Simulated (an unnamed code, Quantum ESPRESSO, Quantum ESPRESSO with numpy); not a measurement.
# GaN: band edges in two programs, part 3 of 4

Aim: do two plane-wave programs agree on the gap, masses and deformation potentials of GaN?

Quantum ESPRESSO 7.5 and the unnamed code; DFT LDA, scalar-relativistic, plane waves, PseudoDojo norm-conserving pseudopotentials.

So far, gap on the ground-state mesh (eV): step 2 (ground state, Quantum ESPRESSO) 2.01. Also electron density-of-states mass at 300 K (m_e): step 5 (transport from the interpolated bands, Quantum ESPRESSO) 0.188.

## (6) Deformation potentials, Quantum ESPRESSO

Levels of different cells share no zero. Differences between bands need none; single edges are taken against the potential at the nuclei.

This step gave:

| Quantity | Value |
| --- | --- |
| bulk modulus | 203.4 GPa |
| conduction volume potential | -6.381 eV, from the electrostatic potential at the nuclei |
| valence volume potential | 0.253 eV, from the electrostatic potential at the nuclei |
| C11 | 290 GPa |
| C12 | 159.4 GPa |
| C44 | 160.7 GPa |
| shear deformation potential b | -1.603 eV (Bir-Pikus, valence band at Γ) |
| shear deformation potential d | -3.932 eV (Bir-Pikus, valence band at Γ) |
| effective acoustic potentials | 6.38, 5.55 eV, electrons and holes, as the scattering model takes them: the volume part, with a shear part where a uniaxial potential or b and d were obtained; below cubic symmetry the r.m.s. over the strain directions that were run, each counted once |
| volume deformation potential of the gap | -6.634 eV, dE_gap/dlnV |
| pressure coefficient of the gap | 32.6 meV/GPa |

Central differences at +-0.01; hydro per unit volume strain; trig: xy = yz = xz; mean over a degenerate set; potential at the nuclei: smooth potential under a Gaussian of 0.2 Å, mean over atoms; neither reference gives absolute potentials. Deformation, by row:

| strain | band | point | kx (Å⁻¹) | ky (Å⁻¹) | kz (Å⁻¹) | dE/d(strain), from the electrostatic potential at the nuclei (eV) | the same from the deepest semicore band (eV) | lowest branch less the mean (eV) | highest branch less the mean (eV) |
| --- | --- | --- | --- | --- | --- | --- | --- | --- | --- |
| hydro | conduction | Γ | 0 | 0 | 0 | -6.381 | - | - | - |
| hydro | valence | Γ | 0 | 0 | 0 | 0.253 | - | 0 | 0 |
| zz | conduction | Γ | 0 | 0 | 0 | -6.384 | - | - | - |
| zz | valence | Γ | 0 | 0 | 0 | 0.256 | - | -3.206 | 1.603 |
| trig | conduction | Γ | 0 | 0 | 0 | -0.123 | - | - | - |
| trig | valence | Γ | 0 | 0 | 0 | 0.003 | - | -13.62 | 6.81 |

One per cent more volume, by uniform scaling, moves the gap of 2.01 eV by -66 meV.

## (7) Zone-centre phonons and dielectric response, Quantum ESPRESSO

Polar scattering is set by the two dielectric constants and the longitudinal optical modes, which linear response at the zone centre gives.

This step: DFT LDA, scalar-relativistic, plane waves, PseudoDojo norm-conserving pseudopotentials (Quantum ESPRESSO 7.5).

Contents of ph.in:

```
phonons
&INPUTPH
  prefix = 'x'
  outdir = './tmp'
  fildyn = 'g.dyn'
  tr2_ph = 1.0d-16
  epsil  = .true.
/
0.000000000 0.000000000 0.000000000
```

Contents of scf.in:

```
&CONTROL
  calculation = 'scf'
  prefix      = 'x'
  outdir      = './tmp'
  pseudo_dir  = './pseudo'
  tprnfor     = .true.
  tstress     = .true.
/
&SYSTEM
  ibrav       = 0
  nat         = 2
  ntyp        = 2
  ecutwfc     = 84.0
  occupations = 'fixed'
  nbnd        = 11
/
&ELECTRONS
  conv_thr         = 1.0d-12
  mixing_beta      = 0.7
  electron_maxstep = 100
/
ATOMIC_SPECIES
 Ga     69.7230  Ga.upf
 N      14.0070  N.upf
CELL_PARAMETERS angstrom
     0.000000000    2.226519994    2.226519994
     2.226519994    0.000000000    2.226519994
     2.226519994    2.226519994    0.000000000
ATOMIC_POSITIONS crystal
 Ga     0.000000000   0.000000000   0.000000000
 N      0.750000000   0.750000000   0.750000000
K_POINTS automatic
 10 10 10 0 0 0
```

Started as:

```bash
$ OMP_NUM_THREADS=1 mpirun -n 4 ph.x -nk 4 -in ph.in > ph.out
```

The program printed:

```text
[banner, memory and clock lines left out]
Program PHONON v.7.5

     ./tmp/x.save/

     IMPORTANT: XC functional enforced from input :
     Exchange-correlation= PW
                           (   1   4   0   0   0   0   0)
     Any further DFT definition will be discarded
     Please, verify this is what you really want

     G-vector sticks info

     Reading collected, re-writing distributed wavefunctions in ./tmp/

     Number and degeneracy of irreps per q-point
       N         xq(1)         xq(2)         xq(3)   N irreps
       1   0.000000000   0.000000000   0.000000000       2
        3   3

     Calculation of q =    0.0000000   0.0000000   0.0000000

     phonons

     bravais-lattice index     =            0
     lattice parameter (alat)  =       5.9503  a.u.
     unit-cell volume          =     148.9726 (a.u.)^3
     number of atoms/cell      =            2
     number of atomic types    =            2
     kinetic-energy cut-off    =      84.0000  Ry
     charge density cut-off    =     336.0000  Ry
     convergence threshold     =      1.0E-16
     beta                      =       0.7000
     number of iterations used =            4
     Exchange-correlation= PW
                           (   1   4   0   0   0   0   0)

     celldm(1)=    5.95032  celldm(2)=    0.00000  celldm(3)=    0.00000
     celldm(4)=    0.00000  celldm(5)=    0.00000  celldm(6)=    0.00000

     crystal axes: (cart. coord. in units of alat)
               a(1) = (  0.0000  0.7071  0.7071 )
               a(2) = (  0.7071  0.0000  0.7071 )
               a(3) = (  0.7071  0.7071  0.0000 )

     reciprocal axes: (cart. coord. in units 2 pi/alat)
               b(1) = ( -0.7071  0.7071  0.7071 )
               b(2) = (  0.7071 -0.7071  0.7071 )
               b(3) = (  0.7071  0.7071 -0.7071 )

     Atoms inside the unit cell:

     Cartesian axes

     site n.  atom      mass           positions (alat units)
        1  Ga     69.7230   tau(    1) = (    0.00000    0.00000    0.00000  )
        2  N      14.0070   tau(    2) = (    1.06066    1.06066    1.06066  )

     Computing dynamical matrix for
                    q = (   0.0000000   0.0000000   0.0000000 )

     25 Sym.Ops. (with q -> -q+G )

     G cutoff =  301.3426  (  15473 G-vectors)     FFT grid: ( 36, 36, 36)
     number of k points=    47
                       cart. coord. in units 2pi/alat
        k(    1) = (   0.0000000   0.0000000   0.0000000), wk =   0.0020000
        k(    2) = (   0.0707107   0.0707107  -0.0707107), wk =   0.0160000
        k(    3) = (   0.1414214   0.1414214  -0.1414214), wk =   0.0160000
        k(    4) = (   0.2121320   0.2121320  -0.2121320), wk =   0.0160000
        k(    5) = (   0.2828427   0.2828427  -0.2828427), wk =   0.0160000
        k(    6) = (  -0.3535534  -0.3535534   0.3535534), wk =   0.0080000
        k(    7) = (   0.1414214  -0.0000000   0.0000000), wk =   0.0120000
        k(    8) = (   0.2121320   0.0707107  -0.0707107), wk =   0.0480000
        k(    9) = (   0.2828427   0.1414214  -0.1414214), wk =   0.0480000
        k(   10) = (   0.3535534   0.2121320  -0.2121320), wk =   0.0480000
        k(   11) = (  -0.2828427  -0.4242641   0.4242641), wk =   0.0480000
        k(   12) = (  -0.2121320  -0.3535534   0.3535534), wk =   0.0480000
        k(   13) = (  -0.1414214  -0.2828427   0.2828427), wk =   0.0480000
        k(   14) = (  -0.0707107  -0.2121320   0.2121320), wk =   0.0480000
        k(   15) = (   0.0000000  -0.1414214   0.1414214), wk =   0.0240000
        k(   16) = (   0.2828427  -0.0000000   0.0000000), wk =   0.0120000
[...]
k(   40) = (   0.0000000  -0.2828427   0.4242641), wk =   0.0480000
        k(   41) = (  -0.1414214  -0.5656854   0.7071068), wk =   0.0480000
        k(   42) = (  -0.0707107  -0.4949747   0.6363961), wk =   0.0960000
        k(   43) = (   0.0000000  -0.4242641   0.5656854), wk =   0.0480000
        k(   44) = (  -0.7071068   0.1414214   0.0000000), wk =   0.0240000
        k(   45) = (  -0.1414214  -0.4242641   0.7071068), wk =   0.0480000
        k(   46) = (  -0.0707107  -0.3535534   0.6363961), wk =   0.0480000
        k(   47) = (  -0.7071068   0.2828427   0.0000000), wk =   0.0240000

     PseudoPot. # 1 for Ga read from file:
     ./pseudo/Ga.upf
     Pseudo is Norm-conserving + core correction, Zval = 13.0
     Using radial grid of 1858 points,  6 beta functions with:
                l(1) =   0
                l(2) =   0
                l(3) =   1
                l(4) =   1
                l(5) =   2
                l(6) =   2

     PseudoPot. # 2 for N  read from file:
     ./pseudo/N.upf
     Pseudo is Norm-conserving + core correction, Zval =  5.0
     Using radial grid of 1058 points,  4 beta functions with:
                l(1) =   0
                l(2) =   0
                l(3) =   1
                l(4) =   1

     Mode symmetry, T_d (-43m)  point group:

     Electric field:
     Dielectric constant
     Born effective charges as d Force / d E

     Atomic displacements:
     There are    2 irreducible representations

     Representation     1      3 modes -  To be done

     Representation     2      3 modes -  To be done

     Alpha used in Ewald sum =   2.8000

     Electric Fields Calculation

      thresh= 1.000E-02 alpha_mix =  0.700 |ddv_scf|^2 =  5.236E-08

      thresh= 2.288E-05 alpha_mix =  0.700 |ddv_scf|^2 =  3.390E-09

      thresh= 5.822E-06 alpha_mix =  0.700 |ddv_scf|^2 =  2.075E-10

      thresh= 1.440E-06 alpha_mix =  0.700 |ddv_scf|^2 =  2.050E-12

      thresh= 1.432E-07 alpha_mix =  0.700 |ddv_scf|^2 =  8.592E-14

      thresh= 2.931E-08 alpha_mix =  0.700 |ddv_scf|^2 =  6.670E-16

      thresh= 2.583E-09 alpha_mix =  0.700 |ddv_scf|^2 =  1.989E-17

     End of electric fields calculation

          Dielectric constant in cartesian axis

          (       5.793043705      -0.000000000      -0.000000000 )
          (      -0.000000000       5.793043705      -0.000000000 )
          (      -0.000000000      -0.000000000       5.793043705 )

          Effective charges (d Force / dE) in cartesian axis without acoustic sum rule applied (asr)

           atom    1  Ga    Mean Z*:        2.64526
      Ex  (        2.64526        0.00000        0.00000 )
      Ey  (        0.00000        2.64526        0.00000 )
      Ez  (        0.00000        0.00000        2.64526 )
           atom    2  N     Mean Z*:       -2.64795
      Ex  (       -2.64795       -0.00000       -0.00000 )
      Ey  (       -0.00000       -2.64795        0.00000 )
      Ez  (       -0.00000        0.00000       -2.64795 )

          Effective charges Sum: Mean:       -0.00270
             -0.00270       -0.00000        0.00000
             -0.00000       -0.00270        0.00000
              0.00000        0.00000       -0.00270

          Effective charges (d Force / dE) in cartesian axis with asr applied:
           atom    1  Ga    Mean Z*:        2.64661
      E*x (        2.64661        0.00000        0.00000 )
      E*y (        0.00000        2.64661        0.00000 )
      E*z (        0.00000        0.00000        2.64661 )
           atom    2  N     Mean Z*:       -2.64661
      E*x (       -2.64661       -0.00000       -0.00000 )
      E*y (       -0.00000       -2.64661       -0.00000 )
      E*z (       -0.00000       -0.00000       -2.64661 )

     Representation #   1 modes #   1   2   3

     Self-consistent Calculation

      thresh= 1.000E-02 alpha_mix =  0.700 |ddv_scf|^2 =  5.380E-07

      thresh= 7.335E-05 alpha_mix =  0.700 |ddv_scf|^2 =  1.060E-08

      thresh= 1.029E-05 alpha_mix =  0.700 |ddv_scf|^2 =  3.065E-10

      thresh= 1.751E-06 alpha_mix =  0.700 |ddv_scf|^2 =  1.594E-11

      thresh= 3.993E-07 alpha_mix =  0.700 |ddv_scf|^2 =  1.419E-13

      thresh= 3.767E-08 alpha_mix =  0.700 |ddv_scf|^2 =  5.884E-16

      thresh= 2.426E-09 alpha_mix =  0.700 |ddv_scf|^2 =  1.583E-17

     End of self-consistent calculation

     Convergence has been achieved

     Representation #   2 modes #   4   5   6

     Self-consistent Calculation

      thresh= 1.000E-02 alpha_mix =  0.700 |ddv_scf|^2 =  6.877E-06

      thresh= 2.622E-04 alpha_mix =  0.700 |ddv_scf|^2 =  9.585E-07

      thresh= 9.790E-05 alpha_mix =  0.700 |ddv_scf|^2 =  3.068E-09

      thresh= 5.539E-06 alpha_mix =  0.700 |ddv_scf|^2 =  1.983E-11

      thresh= 4.453E-07 alpha_mix =  0.700 |ddv_scf|^2 =  6.093E-14

      thresh= 2.468E-08 alpha_mix =  0.700 |ddv_scf|^2 =  1.007E-15

      thresh= 3.174E-09 alpha_mix =  0.700 |ddv_scf|^2 =  9.159E-18

     End of self-consistent calculation

     Convergence has been achieved

     Number of q in the star =    1
     List of q in the star:
          1   0.000000000   0.000000000   0.000000000

          Dielectric constant in cartesian axis

          (       5.793043705      -0.000000000      -0.000000000 )
          (      -0.000000000       5.793043705      -0.000000000 )
          (      -0.000000000      -0.000000000       5.793043705 )

          Effective charges (d Force / dE) in cartesian axis without acoustic sum rule applied (asr)

           atom    1  Ga    Mean Z*:        2.64526
      Ex  (        2.64526        0.00000        0.00000 )
      Ey  (        0.00000        2.64526        0.00000 )
      Ez  (        0.00000        0.00000        2.64526 )
           atom    2  N     Mean Z*:       -2.64795
      Ex  (       -2.64795       -0.00000       -0.00000 )
      Ey  (       -0.00000       -2.64795        0.00000 )
      Ez  (       -0.00000        0.00000       -2.64795 )

          Effective charges Sum: Mean:       -0.00270
             -0.00270       -0.00000        0.00000
             -0.00000       -0.00270        0.00000
              0.00000        0.00000       -0.00270

          Effective charges (d Force / dE) in cartesian axis with asr applied:
           atom    1  Ga    Mean Z*:        2.64661
      E*x (        2.64661        0.00000        0.00000 )
      E*y (        0.00000        2.64661        0.00000 )
      E*z (        0.00000        0.00000        2.64661 )
           atom    2  N     Mean Z*:       -2.64661
      E*x (       -2.64661       -0.00000       -0.00000 )
      E*y (       -0.00000       -2.64661       -0.00000 )
      E*z (       -0.00000       -0.00000       -2.64661 )

     Diagonalizing the dynamical matrix

     q = (    0.000000000   0.000000000   0.000000000 )

 **************************************************************************
     freq (    1) =       0.122540 [THz] =       4.087501 [cm-1]
     freq (    2) =       0.122540 [THz] =       4.087501 [cm-1]
     freq (    3) =       0.122540 [THz] =       4.087501 [cm-1]
     freq (    4) =      16.602690 [THz] =     553.806112 [cm-1]
     freq (    5) =      16.602690 [THz] =     553.806112 [cm-1]
     freq (    6) =      16.602690 [THz] =     553.806112 [cm-1]
 **************************************************************************

     Mode symmetry, T_d (-43m)  point group:

     freq (   1-   3) =          4.1  [cm-1]   --> T_2  G_15 P_4   I+R
     freq (   4-   6) =        553.8  [cm-1]   --> T_2  G_15 P_4   I+R
```

This step gave:

- Γ frequencies: 4.09, 4.09, 4.09, 553.8, 553.8, 553.8 cm⁻¹ (negative: imaginary), no sum rule, no LO-TO term
- Γ symmetry: T_2 G_15 P_4 I+R, T_2 G_15 P_4 I+R, T_2 G_15 P_4 I+R, T_2 G_15 P_4 I+R, T_2 G_15 P_4 I+R, T_2 G_15 P_4 I+R

ε∞:

```
5.79 0.00 0.00
0.00 5.79 0.00
0.00 0.00 5.79
```

Born charge (rows field, columns displacement), before the sum rule (e), principal values of the symmetric part by kind of site:

| atom | atoms with these values | low | middle | high | mean |
| --- | --- | --- | --- | --- | --- |
| Ga1 | 1 | 2.65 | 2.65 | 2.65 | 2.65 |
| N2 | 1 | -2.65 | -2.65 | -2.65 | -2.65 |

In full for N2:

```
-2.65  0.00  0.00
 0.00 -2.65  0.00
 0.00  0.00 -2.65
```

Normalised displacements of the dynamical-matrix file; no sum rule. Modes at Γ, with each element's share of the kinetic energy:

| mode | frequency (cm⁻¹) | symmetry | Ga % | N % |
| --- | --- | --- | --- | --- |
| 1 | 4.1 | T_2 G_15 P_4 I+R | 83 | 17 |
| 2 | 4.1 | T_2 G_15 P_4 I+R | 83 | 17 |
| 3 | 4.1 | T_2 G_15 P_4 I+R | 83 | 17 |
| 4 | 553.8 | T_2 G_15 P_4 I+R | 17 | 83 |
| 5 | 553.8 | T_2 G_15 P_4 I+R | 17 | 83 |
| 6 | 553.8 | T_2 G_15 P_4 I+R | 17 | 83 |

Displacements in mode 5 (553.8 cm⁻¹), the largest set to 1:
```
Ga1  0.12  0.20  0.00
N2  -0.57 -1.00  0.00
```

The ε∞ is isotropic, 5.79. Mean Born charge (rows field, columns displacement), before the sum rule: Ga1 2.65, N2 -2.65 e.

## (8) Modes, infrared intensities and the static constant, Quantum ESPRESSO

The dynamical matrix is diagonalised with the sum rule, and the modes' dipoles give the ionic part of the static constant.

Contents of dynmat.in:

```
&INPUT
  fildyn = 'g.dyn'
  asr    = 'simple'
  fileig = 'dynmat.eig'
  lperm  = .true.
/
```

Started as:

```bash
$ dynmat.x -in dynmat.in > dynmat.out
```

The program printed:

```text
[banner, memory and clock lines left out]
Program DYNMAT v.7.5

     Reading Dynamical Matrix from file g.dyn
     ...Force constants read
     ...epsilon and Z* read
     A direction for q was not specified:TO-LO splitting will be absent

     Polarizability (A^3 units)
     multiply by 0.384959 for Clausius-Mossotti correction
         8.419985   -0.000000   -0.000000
        -0.000000    8.419985   -0.000000
        -0.000000   -0.000000    8.419985

     IR activities are in (D/A)^2/amu units

# mode   [cm-1]    [THz]      IR
    1     -0.00   -0.0000    0.0000
    2     -0.00   -0.0000    0.0000
    3     -0.00   -0.0000    0.0000
    4    553.81   16.6028   13.8550
    5    553.81   16.6028   13.8550
    6    553.81   16.6028   13.8550

Electronic dielectric permittivity tensor (relative, adimensional)
         5.793044   -0.000000   -0.000000
        -0.000000    5.793044   -0.000000
        -0.000000   -0.000000    5.793044

 ... with zone-center polar mode contributions
        10.157502    0.000000    0.000000
         0.000000   10.157502    0.000000
         0.000000    0.000000   10.157502
```

Numbers from this step:

```
frequencies : 0, 0, 0, 553.8, 553.8, 553.8 cm⁻¹
```

Unit eigenvectors of the mass-weighted matrix after the sum rule; no LO-TO term. The modes at Γ (shares of kinetic energy by element, %):

| mode | frequency (cm⁻¹) | symmetry | Ga % | N % |
| --- | --- | --- | --- | --- |
| 1 | 0.0 | T_2 G_15 P_4 I+R | 83 | 17 |
| 2 | 0.0 | T_2 G_15 P_4 I+R | 83 | 17 |
| 3 | 0.0 | T_2 G_15 P_4 I+R | 83 | 17 |
| 4 | 553.8 | T_2 G_15 P_4 I+R | 17 | 83 |
| 5 | 553.8 | T_2 G_15 P_4 I+R | 17 | 83 |
| 6 | 553.8 | T_2 G_15 P_4 I+R | 17 | 83 |

Each mode apart, no LO-TO term. Infrared lines, with heights relative to the strongest:

| position (cm⁻¹) | lines merged | label | IR intensity, relative |
| --- | --- | --- | --- |
| 554 | 3 | T_2 G_15 P_4 I+R | 100 |

ε₀ (ions relaxed, fixed cell):

```
10.16  0.00  0.00
 0.00 10.16  0.00
 0.00  0.00 10.16
```

The highest mode in this list at Γ, 553.8 cm⁻¹, is mostly motion of N (83 % of the kinetic energy). The infrared spectrum is led by the line at 554 cm⁻¹ (T_2 G_15 P_4 I+R).

[end of part 3 of 4]

[Launcher and loader lines and one remark on files are left out of these logs.]

[Logs are printed without paths, hosts, clocks, repeated set-up lines and the standing remarks that a program may print on its own settings, such as how far it seeks lower states.]

[Hosts, paths, dates, database ids (printed as entryN), source tags and the programs' standing remarks are cut or masked in the printed files.]
